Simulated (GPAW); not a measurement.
Planning a run of GPAW 26.7.0 on NaHF2 (R-3m). The input:

```python
import json
import numpy as np
from gpaw.mpi import world
from gpaw import GPAW

calc = GPAW('gs.gpw').fixed_density(kpts={'size': (4, 4, 4), 'gamma': True},
    parallel={'domain': 1, 'band': 1},
    txt='nscf.txt')
calc.diagonalize_full_hamiltonian(nbands=118)
calc.write('full.gpw', mode='all')
res = {}
kpts = calc.get_ibz_k_points()
res['kpts'] = kpts
res['eigenvalues'] = [calc.get_eigenvalues(kpt=k) for k in range(len(kpts))]
res['n_electrons'] = calc.get_number_of_electrons()

if world.rank == 0:
    with open('result.json', 'w') as f:
        json.dump(res, f, default=lambda x: x.tolist())
```

```sh
mpirun -n 4 gpaw python run.py
```

The stored states that it reads are on a 4×4×4 mesh. The structure is trigonal, space group R-3m (No. 166). The conventional cell has a = 3.474 Å, b = 3.474 Å, c = 13.750 Å, α = 90.00°, β = 90.00°, γ = 120.00°. Nearest to Na lie 6 F at 2.32 Å. Nearest to H lie 2 F at 1.13 Å. Nearest to F lie 1 H at 1.13 Å and 3 Na at 2.32 Å. Farther neighbours and most contacts between anions are not listed.

**Question.** How long will it take on 4 MPI ranks of Arm Neoverse V2, shared host, and how much memory?

It took 23 s; on shared hardware allow 12 s to 46 s. Peak host memory was 1.5 GiB.

[Paths, hosts, dates, memory and timing lines, banners, echoed tables and standing remarks are left out of the program output.]

[Logs are printed without paths, hosts, clocks, repeated set-up lines and the standing remarks that a program may print on its own settings, such as how far it seeks lower states.]

[Runs of the session that timed out or met a known fault of the program may be left out.]

[Hosts, paths, dates, database ids (printed as entryN), source tags and the programs' standing remarks are cut or masked in the printed files.]
